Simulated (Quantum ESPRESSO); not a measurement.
**Magnetic state of NaFeAs from several starts**

Wanted: the moments of NaFeAs and the energy of each order that was tried.

Program: Quantum ESPRESSO 7.5. Level of theory: PBEsol; plane waves with GBRV 1.5 PBEsol potentials, no spin-orbit coupling. Results are calculated unless marked as measured.

### Step 1. The structure

Symmetry: P4/nmm, No. 129, tetragonal system. Conventional cell: a = 3.877 Å, b = 3.877 Å, c = 7.322 Å, α = 90.00°, β = 90.00°, γ = 90.00°. Nearest to Na lie 5 As at 2.94 to 3.14 Å and 4 Fe at 3.26 Å. Fe has 4 As at 2.49 Å and 4 Fe at 2.74 Å and 4 Na at 3.26 Å nearest. Nearest to As lie 4 Fe at 2.49 Å and 5 Na at 2.94 to 3.14 Å. Farther neighbours are not listed.

The cell comes from Materials Project 2023-11-01, a database of computed structures, and need not be the stable phase.

### Step 2. Start 1: ferro ++

The signs are those of the starting moments on the seeded atoms, the atoms that are given a moment.

File pw.in:

```
&CONTROL
  calculation = 'scf'
  prefix = 'pwscf'
  outdir = './tmp'
  pseudo_dir = './pseudo'
  disk_io = 'nowf'
/
&SYSTEM
  ibrav = 0
  celldm(1) = 8
  nat = 6
  ntyp = 3
  ecutwfc = 40
  ecutrho = 280
  nbnd = 43
  occupations = 'smearing'
  smearing = 'fd'
  degauss = 0.00734986
  nspin = 2
  starting_magnetization(1) = 0
  starting_magnetization(2) = 0.175
  starting_magnetization(3) = 0
/
&ELECTRONS
  conv_thr = 1.2d-08
  electron_maxstep = 150
  mixing_beta = 0.3
/
ATOMIC_SPECIES
Na     22.9898 na_pbesol_v1.5.uspp.F.UPF
Fe     55.8450 fe_pbesol_v1.5.uspp.F.UPF
As     74.9216 as_pbesol_v1.uspp.F.UPF
CELL_PARAMETERS alat
   0.9157536549487    0.0000000000000    0.0000000000000
   0.0000000000000    0.9157536549487    0.0000000000000
   0.0000000000000    0.0000000000000    1.7296111017104
ATOMIC_POSITIONS crystal
Na      0.0000000000    0.5000000000    0.3571843000
Na      0.5000000000    0.0000000000    0.6428157000
Fe      0.0000000000    0.0000000000    0.0000000000
Fe      0.5000000000    0.5000000000    0.0000000000
As      0.5000000000    0.0000000000    0.2137191700
As      0.0000000000    0.5000000000    0.7862808300
K_POINTS automatic
10 10 6 0 0 0
```

Command:

```sh
> OMP_NUM_THREADS=1 mpirun -n 4 pw.x -nk 4 -in pw.in > pw.out
```

Log:

```text
Program PWSCF v.7.5 starts

     Message from routine setup:
     using ibrav=0 with symmetry is DISCOURAGED, use correct ibrav instead

     K-points division:     npool     =       4
     Subspace diagonalization in iterative solution of the eigenvalue problem:

     G-vector sticks info
     --------------------
     sticks:   dense  smooth     PW     G-vecs:    dense   smooth      PW
     Sum        1201     673    213                58881    25375    4251

     Using Slab Decomposition

     bravais-lattice index     =            0
     lattice parameter (alat)  =       8.0000  a.u.
     unit-cell volume          =     742.6356 (a.u.)^3
     number of atoms/cell      =            6
     number of atomic types    =            3
     number of electrons       =        60.00
     number of Kohn-Sham states=           43
     kinetic-energy cutoff     =      40.0000  Ry
     charge density cutoff     =     280.0000  Ry
     scf convergence threshold =      1.2E-08
     mixing beta               =       0.3000
     number of iterations used =            8  plain     mixing
     Exchange-correlation= SLA  PW   PSX  PSC
                           (   1   4  10   8   0   0   0)

     celldm(1)=   8.000000  celldm(2)=   0.000000  celldm(3)=   0.000000
     celldm(4)=   0.000000  celldm(5)=   0.000000  celldm(6)=   0.000000

     crystal axes: (cart. coord. in units of alat)
               a(1) = (   0.915754   0.000000   0.000000 )
               a(2) = (   0.000000   0.915754   0.000000 )
               a(3) = (   0.000000   0.000000   1.729611 )

     reciprocal axes: (cart. coord. in units 2 pi/alat)
               b(1) = (  1.091997  0.000000  0.000000 )
               b(2) = (  0.000000  1.091997  0.000000 )
               b(3) = (  0.000000  0.000000  0.578165 )

     PseudoPot. # 1 for Na read from file:
     na_pbesol_v1.5.uspp.F.UPF
     Pseudo is Ultrasoft, Zval =  9.0
     Generated by new atomic code, or converted to UPF format
     Using radial grid of  819 points,  5 beta functions with:
                l(1) =   0
                l(2) =   0
                l(3) =   1
                l(4) =   1
                l(5) =   2
     Q(r) pseudized with  8 coefficients,  rinner =    1.250   1.250   1.250
                                                       1.250   1.250

     PseudoPot. # 2 for Fe read from file:
     fe_pbesol_v1.5.uspp.F.UPF
     Pseudo is Ultrasoft + core correction, Zval = 16.0
     Generated by new atomic code, or converted to UPF format
     Using radial grid of  861 points,  6 beta functions with:
                l(1) =   0
                l(2) =   0
                l(3) =   1
                l(4) =   1
                l(5) =   2
                l(6) =   2
     Q(r) pseudized with  8 coefficients,  rinner =    1.000   1.000   1.000
                                                       1.000   1.000

     PseudoPot. # 3 for As read from file:
     as_pbesol_v1.uspp.F.UPF
     Pseudo is Ultrasoft + core correction, Zval =  5.0
     Generated by new atomic code, or converted to UPF format
     Using radial grid of  875 points,  6 beta functions with:
                l(1) =   0
                l(2) =   0
                l(3) =   1
                l(4) =   1
                l(5) =   2
                l(6) =   2
     Q(r) pseudized with  8 coefficients,  rinner =    1.300   1.300   1.300
                                                       1.300   1.300

     atomic species   valence    mass     pseudopotential
     Na                9.00    22.98980     Na( 1.00)
     Fe               16.00    55.84500     Fe( 1.00)
     As                5.00    74.92160     As( 1.00)

     Starting magnetic structure
     atomic species   magnetization
     Na              0.000
     Fe              0.175
     As              0.000

     16 Sym. Ops., with inversion, found ( 8 have fractional translation)

   Cartesian axes

     site n.     atom                  positions (alat units)
         1        Na     tau(   1) = (   0.0000000   0.4578768   0.6177899  )
         2        Na     tau(   2) = (   0.4578768   0.0000000   1.1118212  )
         3        Fe     tau(   3) = (   0.0000000   0.0000000   0.0000000  )
         4        Fe     tau(   4) = (   0.4578768   0.4578768   0.0000000  )
         5        As     tau(   5) = (   0.4578768   0.0000000   0.3696510  )
         6        As     tau(   6) = (   0.0000000   0.4578768   1.3599601  )

     number of k points=    84  Fermi-Dirac smearing, width (Ry)=  0.0073
                       cart. coord. in units 2pi/alat
        k(    1) = (   0.0000000   0.0000000   0.0000000), wk =   0.0016667
        k(    2) = (   0.0000000   0.0000000   0.0963608), wk =   0.0033333
        k(    3) = (   0.0000000   0.0000000   0.1927216), wk =   0.0033333
        k(    4) = (   0.0000000   0.0000000  -0.2890823), wk =   0.0016667
        k(    5) = (   0.0000000   0.1091997   0.0000000), wk =   0.0066667
        [... 79 further k-points ...]

     Dense  grid:    58881 G-vectors     FFT dimensions: (  40,  40,  75)

     Smooth grid:    25375 G-vectors     FFT dimensions: (  30,  30,  60)

     Check: negative core charge=   -0.000017
     Generating pointlists ...
     new r_m :   0.2860 (alat units)  2.2884 (a.u.) for type    1
     new r_m :   0.2427 (alat units)  1.9419 (a.u.) for type    2
     new r_m :   0.2427 (alat units)  1.9419 (a.u.) for type    3

     Initial potential from superposition of free atoms

     starting charge      57.9867, renormalised to      60.0000
     Starting wfcs are   44 randomized atomic wfcs

     Self-consistent Calculation

     iteration #  1     ecut=    40.00 Ry     beta= 0.30
     Davidson diagonalization with overlap
     ethr =  1.00E-02,  avg # of iterations =  5.0

     total energy              =    -768.74310177 Ry
     estimated scf accuracy    <       6.73824468 Ry

     total magnetization       =     2.02 Bohr mag/cell
     absolute magnetization    =     2.89 Bohr mag/cell

     iteration #  2     ecut=    40.00 Ry     beta= 0.30
     Davidson diagonalization with overlap
     ethr =  1.00E-02,  avg # of iterations =  2.7

     total energy              =    -767.94974531 Ry
     estimated scf accuracy    <      32.41351160 Ry

     total magnetization       =     1.68 Bohr mag/cell
     absolute magnetization    =     2.21 Bohr mag/cell

     iteration #  3     ecut=    40.00 Ry     beta= 0.30
     Davidson diagonalization with overlap
     ethr =  1.00E-02,  avg # of iterations =  2.0

     total energy              =    -770.70479309 Ry
     estimated scf accuracy    <       0.48072583 Ry

     total magnetization       =     3.54 Bohr mag/cell
     absolute magnetization    =     4.00 Bohr mag/cell

     [... further iterations left out ...]

     iteration # 13     ecut=    40.00 Ry     beta= 0.30
     Davidson diagonalization with overlap
     ethr =  6.79E-09,  avg # of iterations =  4.4

     total energy              =    -770.78379149 Ry
     estimated scf accuracy    <       0.00000188 Ry

     total magnetization       =     4.89 Bohr mag/cell
     absolute magnetization    =     5.30 Bohr mag/cell

     iteration # 14     ecut=    40.00 Ry     beta= 0.30
     Davidson diagonalization with overlap
     ethr =  3.13E-09,  avg # of iterations =  2.0

     total energy              =    -770.78379310 Ry
     estimated scf accuracy    <       0.00000005 Ry

     total magnetization       =     4.90 Bohr mag/cell
     absolute magnetization    =     5.31 Bohr mag/cell

     iteration # 15     ecut=    40.00 Ry     beta= 0.30
     Davidson diagonalization with overlap
     ethr =  7.70E-11,  avg # of iterations =  3.5

     total energy              =    -770.78379313 Ry
     estimated scf accuracy    <       0.00000002 Ry

     total magnetization       =     4.90 Bohr mag/cell
     absolute magnetization    =     5.31 Bohr mag/cell

     iteration # 16     ecut=    40.00 Ry     beta= 0.30
     Davidson diagonalization with overlap
     ethr =  3.70E-11,  avg # of iterations =  2.5

     Magnetic moment per site  (integrated on atomic sphere of radius R)
     atom   1 (R=0.286)  charge=  8.2785  magn=  0.0097
     atom   2 (R=0.286)  charge=  8.2785  magn=  0.0097
     atom   3 (R=0.243)  charge= 14.3460  magn=  2.4189
     atom   4 (R=0.243)  charge= 14.3460  magn=  2.4189
     atom   5 (R=0.243)  charge=  2.8129  magn= -0.0495
     atom   6 (R=0.243)  charge=  2.8129  magn= -0.0495

     End of self-consistent calculation

     Number of k-points >= 100: set verbosity='high' to print the bands.

     the Fermi energy is     7.9328 ev

!    total energy              =    -770.78379322 Ry
     estimated scf accuracy    <          9.1E-09 Ry
     smearing contrib. (-TS)   =      -0.01007133 Ry
     internal energy E=F+TS    =    -770.77372189 Ry

     The total energy is F=E-TS. E is the sum of the following terms:
     one-electron contribution =    -619.82000468 Ry
     hartree contribution      =     327.84884770 Ry
     xc contribution           =    -148.70967716 Ry
     ewald contribution        =    -330.09288774 Ry

     total magnetization       =     4.90 Bohr mag/cell
     absolute magnetization    =     5.31 Bohr mag/cell

     convergence has been achieved in  16 iterations

=------------------------------------------------------------------------------=
   JOB DONE.
=------------------------------------------------------------------------------=
```

Wall time 2.8 min (4 MPI ranks of Intel Xeon at 2.70GHz, shared host); peak memory 0.97 GiB.

Spin moment in the atom's sphere by atom:

```
atom  spin moment in the atom's sphere (μB)
 Na1                                   0.01
 Na2                                   0.01
 Fe3                                   2.42
 Fe4                                   2.42
 As5                                  -0.05
 As6                                  -0.05
```

Read from the output:

```
smearing term TS       : 0.1370 eV
magnetization          : 4.9 μB
absolute magnetization : 5.311 μB
final state            : ferromagnetic
```

(Part 1 of 2 ends here.)

[Logs and program files are shortened in this print: banners, set-up blocks, solver, clock and traceback lines can be left out without a mark of their own.]

[Logs are printed without paths, hosts, clocks, repeated set-up lines and the standing remarks that a program may print on its own settings, such as how far it seeks lower states.]

[Hosts, paths, dates, database ids (printed as entryN), source tags and the programs' standing remarks are cut or masked in the printed files.]

[Where a cell is said to come from a database of computed structures, the database is the Materials Project.]
